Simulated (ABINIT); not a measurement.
K2Se (Fm-3m), treated twice.

Symmetry: Fm-3m, No. 225, cubic system. Conventional cell: a = 7.676 Å, b = 7.676 Å, c = 7.676 Å, α = 90.00°, β = 90.00°, γ = 90.00°. Nearest to K lie 4 Se at 3.32 Å. Nearest to Se lie 8 K at 3.32 Å. Farther neighbours and most contacts between anions are not listed.

```xyz
3
Lattice="0.0000 3.8380 3.8380 3.8380 0.0000 3.8380 3.8380 3.8380 0.0000" Properties=species:S:1:pos:R:3 pbc="T T T"
K     1.9190    1.9190    1.9190
K     5.7570    5.7570    5.7570
Se    0.0000    0.0000    0.0000
```

The cell and positions come from the Crystallography Open Database and are kept as given unless a step says otherwise.

The first (ABINIT, G0W0 on LDA, norm-conserving files, 2×2×2 mesh, 67 bands, screening to 87.1 eV, Godby-Needs plasmon pole) moved the gap on the mesh from 1.90 eV to 3.01 eV.

Q: What gap does the second give (ABINIT, QSGW on LDA, norm-conserving files, 2×2×2 mesh, 67 bands, screening to 87.1 eV, Godby-Needs plasmon pole, carried to self-consistency)?

3.61 eV, that is +0.60 eV from the first. Updating levels and orbitals weakens the screening, and without vertex terms the gap overshoots.

The 2×2×2 mesh is coarse for this cell, which bears on the long-range parts of exchange and screening.

In the updated screening the q = 0 part is built from Kohn-Sham bands under a rigid shift, the other q from the quasiparticle levels.

Wall times in the study that this comes from, which may hold more runs than are used here (ABINIT, LDA, K2Se, 3 atoms, cutoff 48 Ha), all on 8 MPI ranks of Arm Neoverse V1, shared host:

| run | k-mesh | bands | screening cutoff | frequencies | runs | wall time |
| --- | --- | --- | --- | --- | --- | --- |
| SCF | 6×6×6 | – | – | – | 1 | 34 s |
| states at fixed density | 2×2×2 | 73 | – | – | 1 | 26 s |
| screening | 2×2×2 | 67 | 3.2 Ha | plasmon pole | 1 | 7.3 s |
| G0W0 self-energy | 2×2×2 | 67 | 3.2 Ha | plasmon pole | 1 | 5.1 s |
| QSGW self-energy, one cycle | 2×2×2 | 67 | 3.2 Ha | plasmon pole | 6 | 11 s each |
| screening, one cycle | 2×2×2 | 67 | 3.2 Ha | plasmon pole | 10 | 4.6 to 6.1 s each |

Each time is that of one step. Some steps read the files of earlier runs, which need not all be listed here.

[Paths, hosts, dates, memory and timing lines, banners, echoed tables and standing remarks are left out of the program output.]

[Logs are printed without paths, hosts, clocks, repeated set-up lines and the standing remarks that a program may print on its own settings, such as how far it seeks lower states.]

[Runs of the session that timed out or met a known fault of the program may be left out.]

[Hosts, paths, dates, database ids (printed as entryN), source tags and the programs' standing remarks are cut or masked in the printed files.]

[G0W0 gaps are taken among the corrected bands and points alone; a level outside them can change the order at an edge.]

[Where the unnamed code stands beside ABINIT at settings called matched, ABINIT's density can come from a denser mesh and the files from another edition; pairs whose starting gaps differed by over 0.03 eV were left out, so agreement reads better than it is.]
